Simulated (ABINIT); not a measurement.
# Quasiparticle gap of LiBr (Fm-3m) in ABINIT, part 3 of 3

Aim: the G0W0 gap of LiBr (Fm-3m) on PBE, step by step.

ABINIT 10.8.3; PBE and many-body steps on it, plane waves. Known limits of the many-body steps: not at the basis limit; no spin-orbit coupling; coarse k mesh.

So far. Step 4 (Empty states on the mesh, 4×4×4 mesh, 40 bands): On this mesh the gap is 4.938 eV. Step 5 (Screening, 4×4×4 mesh, 36 bands, screening to 108.8 eV): Local fields lower ε∞ by 15 %. On a Γ-centred mesh this coarse the value itself is usually too large, while a short band sum pulls it down.

## (6) Self-energy, 4×4×4 mesh, 36 bands, screening to 108.8 eV

The self-energy is evaluated for the states that the input lists, and the levels follow from it, in one-shot runs by the linearised quasiparticle equation.

This step: G0W0 on PBE, plane waves, norm-conserving pseudopotentials.

Input file run.abi:

```
acell 3*1.0 Angstrom
rprim 
  0.000000000000 2.750650000000 2.750650000000
  2.750650000000 0.000000000000 2.750650000000
  2.750650000000 2.750650000000 0.000000000000
ntypat 2
znucl 3 35
natom 2
typat 1 2
xred 
  0.000000000000 0.000000000000 0.000000000000
  0.500000000000 0.500000000000 0.500000000000
pp_dirpath "pseudos"
pseudos "Li.upf, Br.upf"
ecut 33
ngkpt 4 4 4
nshiftk 1
shiftk 0 0 0
kptopt 1
chksymbreak 0
istwfk *1
occopt 1
irdwfk 1
optdriver 4
nband 36
gwcalctyp 0
ecutsigx 33
symsigma 1
nkptgw 1
kptgw 
  0.0000000000 0.0000000000 0.0000000000
bdgw 
  3 9
ecuteps 4
irdscr 1
ppmodel 1
indata_prefix "in"
outdata_prefix "out"
tmpdata_prefix "tmp"
```

The run is started by

```console
$ OMP_NUM_THREADS=1 mpirun -n 4 abinit run.abi > log
```

Numbers of over 12 decimals in the logs are rounded to 6 here.

What it wrote:

```text
.Version 10.8.3 of ABINIT. v10.8.2 released Aug 2026.

 Symmetries : space group Fm -3 m (#225); Bravais cF (face-center cubic)
[... echo of the input left out ...]
== DATASET  1 ==================================================================
-   mpi_nproc: 4, omp_nthreads: 1 (-1 if OMP is not activated)

--- !DatasetInfo
iteration_state: {dtset: 1, }
dimensions: {natom: 2, nkpt: 8, mband: 36, nsppol: 1, nspinor: 1, nspden: 1, mpw: 2637, }
cutoff_energies: {ecut:  33.0, pawecutdg:  -1.0, }
electrons: {nelect:   1.00000000E+01, charge:   0.00000000E+00, occopt:   1.00000000E+00, tsmear:   1.00000000E-02, }

 SIGMA: Calculation of the GW corrections

 Based on a program developped by R.W. Godby, V. Olevano, G. Onida, and L. Reining.
 Incorporated in ABINIT by V. Olevano, G.-M. Rignanese, and M. Torrent.
.Using double precision arithmetic ; gwpc =  8

[... cell and pseudopotentials left out ...]
--------------------------------------------------------------------------------

 ==== K-mesh for the wavefunctions ====
 Number of points in the irreducible wedge :     8
[... list of points left out ...]
 Together with 48 symmetry operations and time-reversal symmetry
 yields    64 points in the full Brillouin Zone.

 ==== Q-mesh for screening function ====
 Number of points in the irreducible wedge :     8
[... list of points left out ...]
 Together with 48 symmetry operations and time-reversal symmetry
 yields    64 points in the full Brillouin Zone.

 vcoul_init : cutoff-mode = AUXILIARY_FUNCTION
 q-points for optical limit:   1
     1)      0.000010    0.000020    0.000030
 setmesh: FFT mesh size selected  =    40x   40x   40
          total number of points  =        64000

 Number of electrons calculated from density =   10.0000; Expected =   10.0000
 average of density, n =  0.035601
 r_s =    1.8857
 omega_plasma =   18.2008 [eV]

 === KS Band Gaps ===
  >>>> For spin  1
   Minimum direct gap =   4.9381 [eV], located at k-point      :   0.0000  0.0000  0.0000
   Fundamental gap    =   4.9381 [eV], Top of valence bands at :   0.0000  0.0000  0.0000
                                       Bottom of conduction at :   0.0000  0.0000  0.0000
 SIGMA fundamental parameters:
 PLASMON POLE MODEL  1
 number of plane-waves for SigmaX                 2637
 number of plane-waves for SigmaC and W            113
 number of plane-waves for wavefunctions          2637
 number of bands                                    36
 number of independent spin polarizations            1
 number of spinorial components                      1
 number of k-points in IBZ                           8
 number of q-points in IBZ                           8
 number of symmetry operations                      48
 number of k-points in BZ                           64
 number of q-points in BZ                           64
 number of frequencies for dSigma/dE                 9
 frequency step for dSigma/dE [eV]                0.25
 number of omega for Sigma on real axis              0
 max omega for Sigma on real axis  [eV]           0.00
 zcut for avoiding poles [eV]                     0.10

 EPSILON^-1 parameters (SCR file):
 dimension of the eps^-1 matrix on file            113
 dimension of the eps^-1 matrix used               113
 number of plane-waves for wavefunctions          2637
 number of bands                                    36
 number of q-points in IBZ                           8
 number of frequencies                               2
 number of real frequencies                          1
 number of imag frequencies                          1

 matrix elements of self-energy operator (all in [eV])

 Perturbative Calculation

--- !SelfEnergy_ee
iteration_state: {dtset: 1, }
kpoint     : [   0.000,    0.000,    0.000, ]
spin       : 1
KS_gap     :    4.938
QP_gap     :    6.868
Delta_QP_KS:    1.930
data: !SigmaeeData |
     Band     E0 <VxcDFT>   SigX SigC(E0)      Z dSigC/dE  Sig(E)    E-E0       E
        3   0.621 -13.199 -16.749   2.272   0.811  -0.233 -14.235  -1.036  -0.415
        4   0.621 -13.199 -16.749   2.272   0.811  -0.233 -14.235  -1.036  -0.415
        5   0.621 -13.199 -16.749   2.272   0.811  -0.233 -14.235  -1.036  -0.415
        6   5.559  -8.498  -4.276  -3.162   0.842  -0.187  -7.605   0.893   6.453
        7  11.140  -8.410  -3.721  -3.349   0.833  -0.201  -7.294   1.116  12.256
        8  11.140  -8.410  -3.721  -3.349   0.833  -0.201  -7.294   1.116  12.256
        9  11.140  -8.410  -3.721  -3.349   0.833  -0.201  -7.294   1.116  12.256

== END DATASET(S) ==============================================================
================================================================================

 -outvars: echo values of variables after computation  --------
           etotal      0.0000000000E+00
            nband          36
             nkpt           8
          spgroup         225
 [... the other variables as echoed above ...]

 Calculation completed.
```

The job ended after 2.5 s (4 MPI ranks of Arm Neoverse V1, shared host; peak memory 0.14 GiB; 9.6 s of CPU time).

Numbers from this step:

```yaml
g0w0_gap_on_the_points_computed: 6.868 eV
starting_gap_on_the_mesh: 4.938 eV
k_of_the_valence_top: 0, 0, 0
k_of_the_conduction_bottom: 0, 0, 0
z_at_the_valence_top: 0.811
z_at_the_conduction_bottom: 0.842
least_direct_g0w0_gap_on_the_computed_points: 6.868 eV
```

The gap on the mesh goes from 4.94 eV to 6.87 eV, a correction of +1.93 eV.

Limits: finite bands, cutoff and mesh; no spin-orbit coupling; coarse k mesh. v1 is the top filled band, c1 the lowest empty one. The levels before and after the correction (eV, zero at the valence-band top of each column):

|  | conduction bottom | valence top |
| --- | --- | --- |
| Kohn-Sham | 4.94 | 0.00 |
| G0W0 | 6.87 | 0.00 |

|  | level | energy (eV) |
| --- | --- | --- |
| Kohn-Sham | Γ v3-v1 | 0.000 |
| Kohn-Sham | Γ c1 | 4.938 |
| Kohn-Sham | Γ c2-c4 | 10.519 |
| G0W0 | Γ v3-v1 | 0.000 |
| G0W0 | Γ c1 | 6.868 |
| G0W0 | Γ c2-c4 | 12.671 |

## (7) Where the time went

Times are wall times on 4 MPI ranks of Arm Neoverse V1, shared host, good to a factor of about two.

| step | time | share | memory (GiB) |
| --- | --- | --- | --- |
| ground state | 5.1 s | 22 % | 0.28 |
| bands along the symmetry lines | 6.5 s | 28 % | 0.26 |
| empty states on the mesh | 5.7 s | 24 % | 0.25 |
| screening | 3.7 s | 16 % | 0.42 |
| self-energy | 2.5 s | 11 % | 0.14 |

## (8) What came out

* PBE gap: 4.93 eV, indirect (only 5 meV under the direct gap)
* G0W0 gap on the mesh: 6.87 eV
* GW settings: 4×4×4 mesh, 36 bands, screening to 108.8 eV, Godby-Needs plasmon pole
* known limits: not at the basis limit; no spin-orbit coupling; coarse k mesh

G0W0 moves the gap on the mesh from 4.94 eV to 6.87 eV (+1.93 eV), with Z of 0.81 and 0.84 at the edges. Local fields lower the RPA ε∞ on this mesh from 3.95 to 3.34; a Γ-centred mesh this coarse tends to raise both, most where the direct gap is narrow, while a short band sum lowers them. Only 1 of the mesh's irreducible points was corrected, so a valley elsewhere could overtake. Bands and cutoff are finite, so the gap is not at the basis limit. The miss can reach some tenths of an eV and take either sign; the mesh is an error of its own. In the G0W0 run levels were corrected at 1 k point alone, so a gap called «on the mesh» is the least over those, and an edge elsewhere would be missed. The 4×4×4 mesh is coarse for this cell, which bears on the long-range parts of exchange and screening. The many-body steps are scalar-relativistic: spin-orbit coupling is not in them.

[Paths, hosts, dates, memory and timing lines, banners, echoed tables and standing remarks are left out of the program output.]

[Logs are printed without paths, hosts, clocks, repeated set-up lines and the standing remarks that a program may print on its own settings, such as how far it seeks lower states.]

[Runs of the session that timed out or met a known fault of the program may be left out.]

[Hosts, paths, dates, database ids (printed as entryN), source tags and the programs' standing remarks are cut or masked in the printed files.]

[G0W0 gaps are taken among the corrected bands and points alone; a level outside them can change the order at an edge.]

[Where the unnamed code stands beside ABINIT at settings called matched, ABINIT's density can come from a denser mesh and the files from another edition; pairs whose starting gaps differed by over 0.03 eV were left out, so agreement reads better than it is.]
